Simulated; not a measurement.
**What goes wrong in a band-gap calculation: Bi2Se3 (Paraguanajuatite)**

How do typical input mistakes show in the output? The test case is Bi2Se3 (Paraguanajuatite).

Program: an electronic-structure code. Level of theory: DFT, PBE, plane waves, PAW. Results are calculated unless marked as measured.

In doubt: too few empty bands were carried (step 5), so the values of those runs are not to be relied on.

## 1. Set-up

It takes space group R-3m (No. 166, trigonal). The conventional cell has a = 4.143 Å, b = 4.143 Å, c = 28.636 Å, α = 90.00°, β = 90.00°, γ = 120.00°. Bi has 6 Se at 2.85 to 3.07 Å nearest. Nearest to Se lie 6 Bi at 3.07 Å. Se has 3 Bi at 2.85 Å nearest. Farther neighbours and most contacts between anions are not listed.

The cell and positions come from the Crystallography Open Database and are kept as given unless a step says otherwise. Spin-orbit coupling is left out unless a step names it. The default PAW set here is soft_2. Its files were made with PBE.

## 2. The sound run: PBE bands

Levels along a band path, at the cheap level, show where the edges lie and whether the meshes to come will hold them.

Contents of input.yaml:

```yaml
crystal:
  lattice:
    - [2.0715, 1.1959810826, 9.5453333333]
    - [-2.0715, 1.1959810826, 9.5453333333]
    - [0.0, -2.3919621653, 9.5453333333]
  atoms:
    - { symbol: Bi, position: [0.4008, 0.4008, 0.4008] }
    - { symbol: Bi, position: [0.5992, 0.5992, 0.5992] }
    - { symbol: Se, position: [0.0, 0.0, 0.0] }
    - { symbol: Se, position: [0.2117, 0.2117, 0.2117] }
    - { symbol: Se, position: [0.7883, 0.7883, 0.7883] }
kpoints:
  mp_grid: { grid: [6, 6, 6] }
  band_path:
    path:
      - [[0.0, 0.0, 0.0], [0.5, 0.5, 0.5], [0.82286747, 0.17713253, 0.5]]
      - [[0.5, -0.17713253, 0.17713253], [0.5, 0.0, 0.0], [0.0, 0.0, 0.0], [0.33856627, -0.33856627, 0.0]]
      - [[0.66143373, 0.0, 0.33856627], [0.5, 0.0, 0.5], [0.0, 0.0, 0.0]]
    npoints: 10
hamiltonian:
  xc: pbe
scf:
  occupations: { method: fermi_dirac, width: 0.02 }
  n_extra_bands: 5
output:
  eigenvalues: true
  forces: true
  stress: true
  write_density: true
  write_potential: true
  elf: true
  volumetric_format: npy
```

Started as:

```bash
$ dft run input.yaml --threads 3 --pin off --max-ram 92160MiB --backend cuda --events-out ev --progress --plain --runs-dir out --devices 1 --max-vram 13GiB
```

Numbers of over 12 decimals in the logs are rounded to 6 here.

What it wrote:

```text
basis.fft_grid_basis auto: the FFT boxes are laid along the combinations [[1, -1, 0], [0, 1, 0], [0, -1, 1]] of the cell's own vectors, 4.143, 9.840 and 4.143 Å long. The dense box has 30×72×30 points. Along the cell's own vectors, as sized, it would have 72×72×72, 5.76 times as many. Of the 12 symmetry operations that the crystal satisfies within crystal.symmetry.tolerance (time reversal apart; of a slab, those that [...]
scf.n_extra_bands = 5 over 39 filled bands (N_el = 78.0): the run solves 44 bands
GPUs: using 1 of 1 available (devices: 1).
Engine: dft, x86_64-unknown-linux-gnu
Pseudopotentials: kind: paw
Pseudopotential: Bi, paw, valence charge 15, recommended cutoff 420 eV (normal), Bi.paw
Pseudopotential: Se, paw, valence charge 16, recommended cutoff 420 eV (normal), Se.paw
Functional definition: PBE
  parameter kappa = 0.804
  parameter beta = 0.066725
  exchange = pbe_x(kappa = kappa, mu = beta*pi^2/3)
  correlation = pbe_c(beta = beta)
device memory: the entry about to start is reckoned to put 2.5 GiB on a device that reports 39.7 GiB free (of which the cap on the GPU budget leaves the run 13.0 GiB)
GPU FFT provider: cuFFT
GPU libraries: cuBLAS 13.8.2, cuFFT 12.4.0, cuSOLVER 12.3.4
Crystal: 5 atoms, lattice volume = 141.890 Å³
Basis set: ecut = 420 eV, 2743 PW (Γ), FFT grids on a1−a2, a2, −a2+a3, exchange–correlation on 60×144×60 points (8 copies of the dense FFT grid, shifted against one another)
Bands: 44, of which v1, the nominal top of the filled ones, is band 39 counted from 1 (38 counted from 0)
Symmetry: 12 space group operations
Space group: R-3m (ITA 166), of the structure as read, at distance tolerance 5.2e-5 Å
k-points: 32 of 216
Non-local potential: Bi, projectors of the file, l = 0: 2, l = 1: 2, l = 2: 2, l = 3: 2
Non-local potential: Se, projectors of the file, l = 0: 2, l = 1: 2, l = 2: 3, l = 3: 1
PAW form: soft (Blöchl's): semilocal exchange-correlation on the pseudo side does not see the compensation charge
PAW one-centre angular grid: Bi, 590 points (default); XC on 64 Gauss nodes
PAW one-centre angular grid: Se, 590 points (default); XC on 64 Gauss nodes
Initial density: superposition of atomic densities (neutral atoms: chi_scale 0, normalization atom), corrected by the library's trained network
Initial wavefunctions: pseudopotential atomic-orbital guess
GPU buffer pool allocated for 64800 grid points (all kernels)
GPU transforms: local potential and band sums: pruned to the plane-wave sphere, on 27×72×27
Functional: x = pbe(κ = 0.804, μ = 0.219515), c = pbe(β = 0.066725)
SCF iter   1: F=—  HF=-41202.214555 eV  |F-HF|=—  |Δ(HF+E_count)|=         —  Δρ=1.23e-3  dr2=3.97e-3  ethr=1.77e-3  ⟨swp⟩=8.2  Hψ=5775  notcnv=0
preconditioner: auto → Resta (q_TF=auto, 2.469 Å⁻¹)  ε∞=4.9  [insulator: Δε(μ)=0.207 eV  Ē_g=8.394 eV  σ=0.020 eV  W_gap=0.99  n_scr=36 (ndim 8)  ℏωp=16.5 eV  f_vac=0.033  D(μ)=0.01/eV (n_scr^D=0)  ε∞_Penn≈4.9]
SCF iter   2: F=—  HF=-41202.214233 eV  |F-HF|=—  |Δ(HF+E_count)|=   3.22e-4  Δρ=6.27e-4  dr2=5.69e-4  ethr=5.09e-6  ⟨swp⟩=2.2  Hψ=3064  notcnv=0
SCF iter   3: F=—  HF=-41202.214408 eV  |F-HF|=—  |Δ(HF+E_count)|=   1.75e-4  Δρ=3.02e-4  dr2=1.39e-4  ethr=7.30e-7  ⟨swp⟩=2.0  Hψ=1696  notcnv=0
SCF iter   4: F=—  HF=-41202.214531 eV  |F-HF|=—  |Δ(HF+E_count)|=   1.22e-4  Δρ=8.09e-5  dr2=1.44e-5  ethr=1.78e-7  ⟨swp⟩=2.1  Hψ=2332  notcnv=0
SCF iter   5: F=—  HF=-41202.214671 eV  |F-HF|=—  |Δ(HF+E_count)|=   1.40e-4  Δρ=3.03e-5  dr2=1.80e-6  ethr=1.85e-8  ⟨swp⟩=2.0  Hψ=2656  notcnv=0
SCF iter   6: F=—  HF=-41202.214672 eV  |F-HF|=—  |Δ(HF+E_count)|=   1.41e-6  Δρ=1.25e-5  dr2=4.00e-7  ethr=2.31e-9  ⟨swp⟩=2.0  Hψ=2657  notcnv=0
SCF iter   7: F=-41202.214673 eV  HF=-41202.214673 eV  |F-HF|=1.64e-9  |Δ(HF+E_count)|=   3.45e-7  Δρ=4.34e-6  dr2=3.71e-8  ethr=1.28e-10  ⟨swp⟩=10.1  Hψ=12879  notcnv=0
SCF 1 converged in 7 iterations: F = -41202.214673 eV  dr2 = 3.71e-8
[...]
device memory: the entry about to start is reckoned to put 2.4 GiB on a device that reports 40.7 GiB free (of which the cap on the GPU budget leaves the run 13.0 GiB)
NSCF: frozen V_eff on 73 k-points
SCF converged after 7 iterations
Free energy (F): -41202.214673 eV
Harris-Foulkes:  -41202.214673 eV  (|F-HF|=1.64e-9)
Internal energy: -41202.214663 eV  (E = F + TS)
E sigma→0 (E₀):  -41202.214668 eV
Entropy (-TS):   -0.000010 eV (-0.002 meV/atom)
Fermi energy:    9.187559 eV
--- Per-component energies (eV) ---
  E_band       = -1339.063194
  E_kinetic    = 957.905817
  E_local      = -10358.456144  (includes V_loc(G=0)·N_el)
  E_nonlocal   = -663.305048
  E_hartree    = 4612.156936
  E_xc         = -617.050118
  E_vxc        = -584.942235  (∫ρ·V_xc dr)
  E_paw        = -27059.086883  (= ΣΔE_a)
  E_vpaw       = 85.419945  (= ΣTr[D̂ρ^β])
  E_aug_tail   = -0.002644  (compensation charges beyond the density's cutoff)
  E_ewald      = -8074.376580
  E_smearing   = -0.000010  (= −TS)
  E_closure    = -0.000000  (closes the sum)
  Σ components = -41202.214673   (vs F -41202.214673, Δ=0.00e0)
--- Forces (eV/Å), atoms counted from 1 ---
  atom   1  Bi    -0.00000000     0.00000000    -0.18112154
  atom   2  Bi     0.00000000    -0.00000000     0.18112154
  atom   3  Se    -0.00000000    -0.00000000     0.00000000
  atom   4  Se     0.00000000     0.00000000    -0.17576207
  atom   5  Se     0.00000000    -0.00000000     0.17576207
  max |Σ_I F_I| component: 5.55e-17 eV/Å
--- Stress (GPa, compression-positive) ---
        2.508719       0.000000       0.000000
        0.000000       2.508719      -0.000000
        0.000000      -0.000000       2.556973
  P = ⅓ Tr σ = 2.5248 GPa (25.248 kbar)
--- Band table (eV; the first three rows and the last of 32) ---
  k-point 0: bands = [... 35 lower, 7.2058, 7.8639, 7.8639, 9.0773, 9.2978, 10.4746, 10.4746, 11.2059, ... 1 higher]
  k-point 1: bands = [... 35 lower, 7.7644, 7.7820, 7.9868, 8.3989, 10.4344, 10.8545, 11.1553, 11.2793, ... 1 higher]
  k-point 2: bands = [... 35 lower, 6.6721, 7.6133, 7.8444, 8.5138, 10.1080, 11.1525, 11.4323, 12.1230, ... 1 higher]
  k-point 31: bands = [... 35 lower, 7.5400, 7.6952, 7.6952, 8.6247, 9.7108, 10.7820, 10.7820, 11.1387, ... 1 higher]
```

Wall time 18 s (1 × NVIDIA H100 80GB HBM3 (shared by 6 runs) with 3 threads of AMD EPYC 7R13 (Zen 3), shared host); peak memory 1 GiB; 18 s of CPU time.

The column dr2 measures how far the density is from self-consistency, as an energy; F and HF (Harris–Foulkes) agree once it is small.

Numbers from this step:

```
pressure             : 2.525 GPa
filled bands         : 39
gap                  : 0.2205 eV
valence top at       : Γ
conduction bottom at : Γ
least direct gap     : 0.2205 eV
```

The gap is direct, at Γ.

## 3. Faulty input 1

input.yaml, the sections that differ from step 2:

```yaml
kpoints:
  mp_grid: { grid: [1, 1, 1] }
output:
  eigenvalues: true
  forces: true
  stress: true
# crystal, hamiltonian, scf: as in step 2
```

What it wrote:

```text
[...]
GPUs: using 1 of 1 available (devices: 1).
[...]
GPU FFT provider: cuFFT
GPU libraries: cuBLAS 13.8.2, cuFFT 12.4.0, cuSOLVER 12.3.4
Crystal: 5 atoms, lattice volume = 141.890 Å³
Basis set: ecut = 420 eV, 2743 PW (Γ), FFT grids on a1−a3, a2−a3, a3, exchange–correlation on 60×60×144 points (8 copies of the dense FFT grid, shifted against one another)
Bands: 44, of which v1, the nominal top of the filled ones, is band 39 counted from 1 (38 counted from 0)
[... 1 set-up line left out ...]
[...]
k-points: 1
[...]
GPU buffer pool allocated for 64800 grid points (all kernels)
[...]
SCF iter   1: F=—  HF=-41184.398310 eV  |F-HF|=—  |Δ(HF+E_count)|=         —  Δρ=4.04e-2  dr2=6.11e0  ethr=1.77e-3  ⟨swp⟩=9.0  Hψ=166  notcnv=0
[...]
SCF iter  13: F=-41183.584464 eV  HF=-41183.584464 eV  |F-HF|=1.42e-8  |Δ(HF+E_count)|=   3.73e-8  Δρ=4.42e-6  dr2=5.94e-8  ethr=1.28e-10  ⟨swp⟩=4.0  Hψ=175  notcnv=0
SCF 1 converged in 13 iterations: F = -41183.584464 eV  dr2 = 5.94e-8
[...]
SCF converged after 13 iterations
Free energy (F): -41183.584464 eV
[...]
Internal energy: -41183.530839 eV  (E = F + TS)
E sigma→0 (E₀):  -41183.557652 eV
Entropy (-TS):   -0.053625 eV (-10.725 meV/atom)
Fermi energy:    9.615285 eV
[...]
--- Forces (eV/Å), atoms counted from 1 ---
  atom   1  Bi    -0.00000000    -0.00000000     0.84067038
  atom   2  Bi     0.00000000     0.00000000    -0.84067038
  atom   3  Se     0.00000000     0.00000000     0.00000000
  atom   4  Se     0.00000000    -0.00000000     1.47897144
  atom   5  Se     0.00000000     0.00000000    -1.47897144
  max |Σ_I F_I| component: 2.27e-24 eV/Å
--- Stress (GPa, compression-positive) ---
       46.761247       0.000000       0.000000
        0.000000      46.761247       0.000000
        0.000000       0.000000      -0.440140
  P = ⅓ Tr σ = 31.0275 GPa (310.275 kbar)
--- Band table (eV) ---
  k-point 0: bands = [... 35 lower, 7.7907, 8.5081, 8.5081, 9.6066, 9.6239, 10.5874, 10.5874, 11.5530, ... 1 higher]
```

Wall time 8.8 s (1 × NVIDIA H100 80GB HBM3 (shared by 6 runs) with 3 threads); peak memory 0.86 GiB.

It printed:

* Fermi energy: 9.615 eV
* pressure: 31.03 GPa
* gap: 0.01729 eV
* least direct gap: 0.01729 eV

Q: What is the fault?

The run ended normally, though the input holds a fault or crude settings.

The fault: gap read at the zone centre alone. One k point gives a poor density, and only the levels at Γ. The gap by band count reads 0.02 eV against 0.22 eV.

## 4. Faulty input 2

input.yaml, the sections that differ from step 3:

```yaml
kpoints:
  mp_grid: { grid: [6, 6, 6] }
  band_path:
    path:
      - [0.0, 0.0, 0.0]
      - [0.5, 0.5, 0.5]
      - [0.82286747, 0.17713253, 0.5]
      - [0.5, -0.17713253, 0.17713253]
      - [0.5, 0.0, 0.0]
      - [0.33856627, -0.33856627, 0.0]
      - [0.66143373, 0.0, 0.33856627]
      - [0.5, 0.0, 0.5]
    npoints: 1
scf:
  occupations: { method: fermi_dirac, width: 0.02 }
  n_extra_bands: 5
  max_iter: 60
basis:
  ecutwfc: 100
# crystal, hamiltonian, output: as in step 3
```

What it wrote:

```text
Warning: basis.ecutwfc = 100 eV is below the records' recommended 420 eV, and the density's cutoff is lower with it unless basis.ecutrho_ratio is high enough to keep the records' density cutoff: compare with a run at a higher cutoff
[...]
GPUs: using 1 of 1 available (devices: 1).
[...]
GPU FFT provider: cuFFT
GPU libraries: cuBLAS 13.8.2, cuFFT 12.4.0, cuSOLVER 12.3.4
Crystal: 5 atoms, lattice volume = 141.890 Å³
Basis set: ecut = 100 eV, 321 PW (Γ), FFT grids on a1−a3, a2−a3, a3, exchange–correlation on 30×30×72 points (8 copies of the dense FFT grid, shifted against one another)
Bands: 44, of which v1, the nominal top of the filled ones, is band 39 counted from 1 (38 counted from 0)
[... 1 set-up line left out ...]
[...]
k-points: 32 of 216
[...]
GPU buffer pool allocated for 8100 grid points (all kernels)
[...]
SCF iter   1: F=—  HF=-40470.235135 eV  |F-HF|=—  |Δ(HF+E_count)|=         —  Δρ=6.65e-1  dr2=6.12e2  ethr=1.77e-3  ⟨swp⟩=6.8  Hψ=5538  notcnv=0
[...]
SCF iter  14: F=-40155.615532 eV  HF=-40155.615532 eV  |F-HF|=6.98e-8  |Δ(HF+E_count)|=   7.88e-8  Δρ=5.44e-6  dr2=7.67e-8  ethr=1.28e-10  ⟨swp⟩=7.3  Hψ=7660  notcnv=0
SCF 1 converged in 14 iterations: F = -40155.615532 eV  dr2 = 7.67e-8
[...]
NSCF: frozen V_eff on 8 k-points
SCF converged after 14 iterations
Free energy (F): -40155.615532 eV
[...]
Internal energy: -40155.611513 eV  (E = F + TS)
E sigma→0 (E₀):  -40155.613523 eV
Entropy (-TS):   -0.004019 eV (-0.804 meV/atom)
Fermi energy:    7.621007 eV
[...]
--- Forces (eV/Å), atoms counted from 1 ---
  atom   1  Bi     0.00000000    -0.00000000    12.42964808
  atom   2  Bi     0.00000000     0.00000000   -12.42964808
  atom   3  Se    -0.00000000    -0.00000000     0.00000000
  atom   4  Se     0.00000000    -0.00000000     2.57157270
  atom   5  Se     0.00000000     0.00000000    -2.57157270
  max |Σ_I F_I| component: 1.33e-15 eV/Å
--- Stress (GPa, compression-positive) ---
      -71.508411       0.000000       0.000000
        0.000000     -71.508411      -0.000000
        0.000000      -0.000000     -45.431667
  P = ⅓ Tr σ = -62.8162 GPa (-628.162 kbar)
--- Band table (eV; the first three rows and the last of 32) ---
  k-point 0: bands = [... 35 lower, 7.0796, 7.0796, 7.1488, 7.4160, 7.4160, 8.3763, 8.3763, 8.3886, ... 1 higher]
  k-point 1: bands = [... 35 lower, 6.0429, 6.2179, 7.3207, 7.4541, 7.8898, 7.9310, 8.4224, 8.5823, ... 1 higher]
  k-point 2: bands = [... 35 lower, 6.4878, 6.7944, 7.6317, 7.8637, 8.0143, 8.3202, 8.8980, 9.1100, ... 1 higher]
  k-point 31: bands = [... 35 lower, 6.6873, 6.6873, 6.9194, 6.9194, 7.1666, 8.0317, 8.2143, 8.2143, ... 1 higher]
```

It took 13 s on 1 × NVIDIA H100 80GB HBM3 (shared by 6 runs) with 3 threads; peak memory 0.94 GiB; 8.1 s of CPU time.

It printed:

| Property | Result |
| --- | --- |
| Fermi energy | 7.621 eV |
| pressure | -62.82 GPa |
| gap | -0.6971 eV |
| least direct gap | 0 eV |

What is wrong here?

The run ended normally, though the input holds a fault or crude settings.

The fault: cutoff far too low. The basis can't hold the pseudo-orbitals, so levels and energy are far off. The gap by band count reads -0.70 eV (the bands overlap) against 0.22 eV.

## 5. Faulty input 3

Changes to input.yaml since step 4:

```diff
@@ -27,5 +27,4 @@
 scf:
-  occupations: { method: fermi_dirac, width: 0.02 }
-  n_extra_bands: 5
-  max_iter: 60
+  occupations: { method: fermi_dirac, width: 1.5 }
+  n_extra_bands: 18
 output:
@@ -34,3 +33 @@
   stress: true
-basis:
-  ecutwfc: 100
```

What it wrote:

```text
[...]
GPUs: using 1 of 1 available (devices: 1).
[...]
GPU FFT provider: cuFFT
GPU libraries: cuBLAS 13.8.2, cuFFT 12.4.0, cuSOLVER 12.3.4
Crystal: 5 atoms, lattice volume = 141.890 Å³
Basis set: ecut = 420 eV, 2743 PW (Γ), FFT grids on a1−a3, a2−a3, a3, exchange–correlation on 60×60×144 points (8 copies of the dense FFT grid, shifted against one another)
Bands: 57, of which v1, the nominal top of the filled ones, is band 39 counted from 1 (38 counted from 0)
[... 1 set-up line left out ...]
[...]
k-points: 32 of 216
[...]
GPU buffer pool allocated for 64800 grid points (all kernels)
[...]
SCF iter   1: F=—  HF=-41210.956683 eV  |F-HF|=—  |Δ(HF+E_count)|=         —  Δρ=1.65e-2  dr2=9.09e-1  ethr=1.77e-3  ⟨swp⟩=10.0  Hψ=8713  notcnv=0
[...]
SCF iter   7: F=-41210.730293 eV  HF=-41210.730293 eV  |F-HF|=7.92e-9  |Δ(HF+E_count)|=   3.45e-7  Δρ=4.92e-6  dr2=4.49e-8  ethr=1.28e-10  ⟨swp⟩=7.0  Hψ=8241  notcnv=0
WARN: the bands leave out some 2.348e-3 electrons a cell, over the threshold 1e-3 (by scf.eigensolver.empty_state_threshold): the first level above them, at 18.9113 eV, would hold 3.612e-3 of 2 at k-index 26, k = (0.3333, 0.3333, 0.3333) — raise scf.n_extra_bands (try 93 bands in all)
SCF 1 converged in 7 iterations: F = -41210.730293 eV  dr2 = 4.49e-8
[...]
SCF converged after 7 iterations
Free energy (F): -41210.730293 eV
[...]
Internal energy: -41191.136828 eV  (E = F + TS)
E sigma→0 (E₀):  -41200.933561 eV
Entropy (-TS):   -19.593465 eV (-3918.693 meV/atom)
Fermi energy:    9.438847 eV
[...]
--- Forces (eV/Å), atoms counted from 1 ---
  atom   1  Bi     0.00000000     0.00000000    -0.60243177
  atom   2  Bi     0.00000000    -0.00000000     0.60243177
  atom   3  Se    -0.00000000    -0.00000000     0.00000000
  atom   4  Se     0.00000000     0.00000000    -1.42486007
  atom   5  Se     0.00000000    -0.00000000     1.42486007
  max |Σ_I F_I| component: 2.22e-16 eV/Å
--- Stress (GPa, compression-positive) ---
       12.439262       0.000000       0.000000
        0.000000      12.439262       0.000000
        0.000000       0.000000      11.716361
  P = ⅓ Tr σ = 12.1983 GPa (121.983 kbar)
--- Band table (eV; the first three rows and the last of 32) ---
  k-point 0: bands = [... 35 lower, 7.0344, 7.5901, 7.5901, 8.8846, 9.3334, 10.5786, 10.5786, 11.2137, ... 14 higher]
  k-point 1: bands = [... 35 lower, 7.4712, 7.5909, 7.8274, 8.1794, 10.4252, 10.9024, 11.2164, 11.2676, ... 14 higher]
  k-point 2: bands = [... 35 lower, 6.5595, 7.3772, 7.5600, 8.3303, 10.1150, 11.1949, 11.3984, 12.0810, ... 14 higher]
  k-point 31: bands = [... 35 lower, 7.3874, 7.3874, 7.4254, 8.4618, 9.6859, 10.8680, 10.8680, 11.1547, ... 14 higher]
```

It took 10 s on 1 × NVIDIA H100 80GB HBM3 (shared by 6 runs) with 3 threads; peak memory 0.95 GiB; 6.5 s of CPU time.

It printed:

| Quantity | Value |
| --- | --- |
| Fermi energy | 9.439 eV |
| pressure | 12.20 GPa |
| gap | 0.4489 eV |
| least direct gap | 0.4489 eV |

**Question.** What is the fault?

The run ended normally, though the input holds a fault or crude settings.

The fault: smearing of electronvolts. Such a width moves electrons across the gap and changes the density. The gap by band count reads 0.45 eV against 0.22 eV.

## 6. Faulty input 4

input.yaml, the sections that differ from step 5:

```yaml
kpoints:
  mp_grid: { grid: [6, 6, 6] }
scf:
  occupations: { method: fixed }
  n_extra_bands: 5
  mixing_beta: 0.3
# crystal, hamiltonian, output: as in step 5
```

Started as:

```bash
$ dft run input.yaml --threads 3 --pin off --max-ram 92160MiB --backend cpu --events-out ev --progress --plain --runs-dir out
```

What it wrote:

```text
Error: YAML parse error: error: line 19 column 3: unknown field `mixing_beta`, expected one of max_iter, algorithm, n_extra_bands, self_checks, convergence, lower_state_search, omitted_lower_state_checks, lower_solution_reach, mixing, occupations, eigensolver, initial_density, exx
  --> <input>:19:3
   |
17 |   occupations: { method: fixed }
18 |   n_extra_bands: 5
19 |   mixing_beta: 0.3
   |   ^ unknown field `mixing_beta`, expected one of max_iter, algorithm, n_extra_bands, self_checks, convergence, lower_state_search, omitted_lower_state_checks, lower_solution_reach, mixing, occupations, eigensolver, initial_density, exx
20 | output:
21 |   eigenvalues: true
   |
```

The job ended after 0.06 s (3 threads; peak memory 0.027 GiB).

**Question.** What is wrong here?

The run ended with an error.

The program's message: “Error: YAML parse error: error: line 19 column 3: unknown field `mixing_beta`, expected one of max_iter, algorithm, n_extra_bands, self_checks, convergence, lower_state_search, omitted_lower_state_che …”

The fault: a key or word of another program. The word belongs to another program; here the wavefunction cutoff is basis.ecutwfc, the mesh kpoints.mp_grid and the screened hybrid hse06.

## 7. Summary of results

| Item | Value |
| --- | --- |
| sound run | gap 0.22 eV |
| gap read at the zone centre alone | converged, gap 0.02 eV |
| cutoff far too low | converged, gap -0.70 eV |
| smearing of electronvolts | converged, gap 0.45 eV |
| a key or word of another program | refused |

In words: 3 of the 4 faulty inputs ran to the end and printed a gap: a normal exit is no proof of a sound input, and warnings, forces and pressure in the log are worth a look.

[Paths, hosts, dates, memory and timing lines, banners, echoed tables and standing remarks are left out of the program output.]

[Logs are printed without paths, hosts, clocks, repeated set-up lines and the standing remarks that a program may print on its own settings, such as how far it seeks lower states.]

[Runs of the session that timed out or met a known fault of the program may be left out.]

[Cells called generated may have been cut or substituted from an entry of the Crystallography Open Database or the Materials Project.]

[Hosts, paths, dates, database ids (printed as entryN), source tags and the programs' standing remarks are cut or masked in the printed files.]
